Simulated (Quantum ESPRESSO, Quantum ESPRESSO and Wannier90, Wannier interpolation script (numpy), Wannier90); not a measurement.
**VRu: Hall response under strain**

How sensitive is the Hall response of VRu to the lattice?

Method: PBE, plane waves, spinors with spin–orbit coupling; Wannier interpolation, in Quantum ESPRESSO and Wannier90.

This is a report of a sequence of runs, with most program output left out.

## Step 1: The starting structure

The structure is cubic, space group Pm-3m (No. 221). The conventional cell has a = 2.990 Å, b = 2.990 Å, c = 2.990 Å, α = 90.00°, β = 90.00°, γ = 90.00°. Nearest to V lie 8 Ru at 2.59 Å. Ru has 8 V at 2.59 Å nearest. Farther neighbours are not listed.

The cell is taken from the Crystallography Open Database. 

## Step 2: SCF on spinors, Quantum ESPRESSO

Anomalous and spin Hall currents need spin–orbit coupling here, so the states are spinors from the start. The run fixes the density and the energy scale for the windows of the Wannier step. With the coupling on, the direction of the moments lowers the symmetry and decides which components may be finite.

Starting order: parallel moments, majority spin along (0.00, 0.00, 1.00).

Input file scf.in:

```
&control
  calculation = 'scf', prefix = 'w', outdir = './tmp', pseudo_dir = './pseudo'
/
&system
  ibrav = 0, nat = 2, ntyp = 2
  ecutwfc = 71
  occupations = 'smearing', smearing = 'fd', degauss = 0.003675
  nbnd = 55
  noncolin = .true., lspinorb = .true.
  starting_magnetization(1) = 0.173, angle1(1) = 0.0000, angle2(1) = 0.0000
  starting_magnetization(2) = 0.141, angle1(2) = 0.0000, angle2(2) = 0.0000
/
&electrons
  conv_thr = 1e-09, mixing_beta = 0.4, mixing_mode = 'plain', electron_maxstep = 100
/
CELL_PARAMETERS angstrom
 2.99000000 0.00000000 0.00000000
 0.00000000 2.99000000 0.00000000
 0.00000000 0.00000000 2.99000000
ATOMIC_SPECIES
 V 1.0 V.upf
 Ru 1.0 Ru.upf
ATOMIC_POSITIONS crystal
 V 0.50000000 0.50000000 0.50000000
 Ru 0.00000000 0.00000000 0.00000000
K_POINTS automatic
 7 7 7 0 0 0
```

Command:

```console
$ OMP_NUM_THREADS=1 mpirun -n 4 pw.x -nk 4 -in scf.in > scf.out
```

Wall time 42 s (4 MPI ranks of Arm Neoverse V1, shared host).

This step gave:

* Fermi energy: 21.15 eV
* magnetization: 0, 0, 0.5 μB
* absolute magnetization: 0.67 μB

The largest moment ends at 0.52 μB, far under the largest typed one.

## Step 3: States on the Wannier mesh

This interface needs every point of a uniform mesh, without symmetry, and many empty states for the outer window.

Input file nscf.in:

```
&control
  calculation = 'nscf', prefix = 'w', outdir = './tmp', pseudo_dir = './pseudo', verbosity = 'low'
/
&system
  ibrav = 0, nat = 2, ntyp = 2
  ecutwfc = 71
  occupations = 'smearing', smearing = 'fd', degauss = 0.003675
  nbnd = 90
  noncolin = .true., lspinorb = .true.
  starting_magnetization(1) = 0.173, angle1(1) = 0.0000, angle2(1) = 0.0000
  starting_magnetization(2) = 0.141, angle1(2) = 0.0000, angle2(2) = 0.0000
  nosym = .true., noinv = .true.
/
&electrons
  conv_thr = 1e-09, mixing_beta = 0.4, mixing_mode = 'plain', electron_maxstep = 100, diago_full_acc = .true.
/
CELL_PARAMETERS angstrom
 2.99000000 0.00000000 0.00000000
 0.00000000 2.99000000 0.00000000
 0.00000000 0.00000000 2.99000000
ATOMIC_SPECIES
 V 1.0 V.upf
 Ru 1.0 Ru.upf
ATOMIC_POSITIONS crystal
 V 0.50000000 0.50000000 0.50000000
 Ru 0.00000000 0.00000000 0.00000000
K_POINTS crystal
125
 0.0000000000 0.0000000000 0.0000000000 0.00800000
 0.0000000000 0.0000000000 0.2000000000 0.00800000
 0.0000000000 0.0000000000 0.4000000000 0.00800000
 ... (the rest of the uniform mesh)
```

Command:

```console
$ OMP_NUM_THREADS=1 mpirun -n 4 pw.x -nk 4 -in nscf.in > nscf.out
```

Run time: 2.1 min. Hardware: 4 MPI ranks; 8.5 min of CPU time.

## Step 4: Overlaps, projections and spin matrices

Overlaps between neighbouring points give spreads and the position operator; the spin matrices serve the spin current.

Input file pw2wan.in:

```
&inputpp
  outdir = './tmp', prefix = 'w', seedname = 'w'
  write_mmn = .true., write_amn = .true., write_spn = .true., spn_formatted = .true.
/
```

Command:

```console
$ OMP_NUM_THREADS=1 mpirun -n 4 pw2wannier90.x -in pw2wan.in > pw2wannier90.out
```

It took 34 s on 4 MPI ranks; 2.2 min of CPU time.

## Step 5: Wannier90

The subspace is chosen for smoothness across the zone with the frozen states kept; with no localisation steps the functions are the projections of the trial orbitals on that subspace.

Input file w.win:

```
num_wann = 36
num_bands = 74
exclude_bands = 1-16
dis_win_max = 68.01
dis_froz_max = 24.15
dis_num_iter = 40
dis_conv_tol = 1e-7
dis_mix_ratio = 0.8
num_iter = 0
conv_tol = 1e-6
conv_window = 4
num_print_cycles = 50
guiding_centres = true
spinors = true
spn_formatted = true
write_u_matrices = true
begin projections
f=0.500000,0.500000,0.500000:s;p;d
f=0.000000,0.000000,0.000000:s;p;d
end projections
begin unit_cell_cart
ang
 2.99000000 0.00000000 0.00000000
 0.00000000 2.99000000 0.00000000
 0.00000000 0.00000000 2.99000000
end unit_cell_cart
begin atoms_frac
V 0.50000000 0.50000000 0.50000000
Ru 0.00000000 0.00000000 0.00000000
end atoms_frac
mp_grid = 5 5 5
begin kpoints
 0.0000000000 0.0000000000 0.0000000000
 0.0000000000 0.0000000000 0.2000000000
 0.0000000000 0.0000000000 0.4000000000
 ... (the rest of the uniform mesh)
end kpoints
```

Command:

```console
$ OMP_NUM_THREADS=1 mpirun -n 4 wannier90.x w > wannier90.out
```

Wannier90's subspace iteration was stopped at its cap, which is common practice; the check of the interpolation is the first test of the model.

This step gave:

```yaml
gauge_invariant_spread: 26.16 Å²
diagonal_spread: 5.83e-5 Å²
off_diagonal_spread: 19.21 Å²
total_spread: 45.37 Å²
```

## Step 6: Sums over the zone

Now the model is summed over the zone. Several meshes show the convergence; the finer ones use the symmetry of the state to skip equivalent points.

A script takes Wannier90's subspace and gauge as they are, with no iterations of its own, and reads the exact spin matrices. Pairs of states closer than 0.02 eV are damped in the spin and orbital sums (the key broadening serves the optics alone). Meshes are rounded to multiples of the Wannier mesh, and the results are averaged over the point group, which imposes its zeros and equalities. The key l_leaves_out drops the listed p shells from the orbital operator. Vectors are given as (σ_yz, σ_zx, σ_xy). The axis is that of the majority spin, which the programs print as a positive magnetization (up less down electrons); the magnetic moment of electrons points against their spin, so papers that count along it give the other sign.

Input file berry.in:

```
seed = w
model = wannier90
reduce_mesh = true
fermi_energy = 21.15076
temperature = 200
threads = 4
electrons = 13
moments = -0.000 0.000 0.521  -0.000 0.000 -0.077
meshes = 25 25 25  55 55 55  85 85 85
outer_window = 12.89 68.01
frozen_window = 12.89 24.15
l_leaves_out = 2 5  # p shells of the metals
broadening = 0.05
plane = -0.5 -0.5 -0.0  1 0 0  0 1 0
plane_points = 61
node_window = 0.2
node_mesh = 14
```

Command:

```console
$ python berry.py berry.in
```

The job ended after 98 s (4 threads; peak memory 0.59 GiB; 5.2 min of CPU time).

The model could not be held against a path, so its sums are not taken as properties.

Numbers from this step:

* least singular value of the projections: 0.1139

## Step 7: The state with spin–orbit coupling, Quantum ESPRESSO

The cell is changed (axial strain -0.040, counted from the unstrained cell), and the chain is run anew.

Starting order: parallel moments, majority spin along (0.00, 0.00, 1.00).

The cell differs from the one that the last finished run ended in (a 2.990 → 3.052 Å, b 2.990 → 3.052 Å, c 2.990 → 2.870 Å).

scf.in: that of step 2 with these lines changed.

```diff
@@ -16,5 +16,5 @@
 CELL_PARAMETERS angstrom
- 2.99000000 0.00000000 0.00000000
- 0.00000000 2.99000000 0.00000000
- 0.00000000 0.00000000 2.99000000
+ 3.05165597 0.00000000 0.00000000
+ 0.00000000 3.05165597 0.00000000
+ 0.00000000 0.00000000 2.87040000
 ATOMIC_SPECIES
```

Command:

```console
$ OMP_NUM_THREADS=1 mpirun -n 4 pw.x -nk 4 -in scf.in > scf.out
```

The job ended after 50 s (4 MPI ranks).

This step gave:

```
Fermi energy           : 21.13 eV
magnetization          : 0, 0, 0.36 μB
absolute magnetization : 0.43 μB
```

The largest moment ends at 0.35 μB, far under the largest typed one.

## Step 8: Wannier90

Wannier90 is run for this member, with no localisation steps.

w.win: that of step 5 with these lines changed.

```diff
@@ -3,4 +3,4 @@
 exclude_bands = 1-16
-dis_win_max = 68.01
-dis_froz_max = 24.15
+dis_win_max = 67.51
+dis_froz_max = 24.13
 dis_num_iter = 40
@@ -22,5 +22,5 @@
 ang
- 2.99000000 0.00000000 0.00000000
- 0.00000000 2.99000000 0.00000000
- 0.00000000 0.00000000 2.99000000
+ 3.05165597 0.00000000 0.00000000
+ 0.00000000 3.05165597 0.00000000
+ 0.00000000 0.00000000 2.87040000
 end unit_cell_cart
```

Command:

```console
$ OMP_NUM_THREADS=1 mpirun -n 4 wannier90.x w > wannier90.out
```

Wannier90's subspace iteration was stopped at its cap, which is common practice; the check of the interpolation is the first test of the model.

Read from the output:

```yaml
gauge_invariant_spread: 26.35 Å²
diagonal_spread: 2.43e-5 Å²
off_diagonal_spread: 19.35 Å²
total_spread: 45.71 Å²
```

## Step 9: Sums over the zone

The same sums are made on Wannier90's model.

Input file berry.in:

```
seed = w
model = wannier90
reduce_mesh = true
fermi_energy = 21.13283
temperature = 200
threads = 4
electrons = 13
moments = -0.000 0.000 0.348  -0.000 0.000 -0.026
meshes = 25 25 25  55 55 55  85 85 85
outer_window = 12.91 67.51
frozen_window = 12.91 24.13
l_leaves_out = 2 5  # p shells of the metals
broadening = 0.05
plane = -0.5 -0.5 -0.0  1 0 0  0 1 0
plane_points = 61
node_window = 0.2
node_mesh = 14
```

Command:

```console
$ python berry.py berry.in
```

The job ended after 94 s (4 threads; peak memory 0.6 GiB; 5 min of CPU time).

The model could not be held against a path, so its sums are not taken as properties.

Numbers from this step:

```
least singular value of the projections : 0.1121
```

## Step 10: What came out

```json
{
  "comparison": "none obtained"
}
```

In words: Fewer than two runs gave values that stand (unstrained: the model could not be checked on a path, axial strain -0.040: the model could not be checked on a path and volume strain -0.030: the model could not be checked on a path), so the series gives no comparison.

[Logs and program files are shortened in this print: banners, set-up blocks, solver, clock and traceback lines can be left out without a mark of their own.]

[Logs are printed without paths, hosts, clocks, repeated set-up lines and the standing remarks that a program may print on its own settings, such as how far it seeks lower states.]

[Hosts, paths, dates, database ids (printed as entryN), source tags and the programs' standing remarks are cut or masked in the printed files.]

[Where a cell is said to come from a database of computed structures, the database is the Materials Project.]

[Lattice constants of own cells that a recipe calls measured were typed without a cited source.]

[This study's Quantum ESPRESSO runs used version 7.5.]
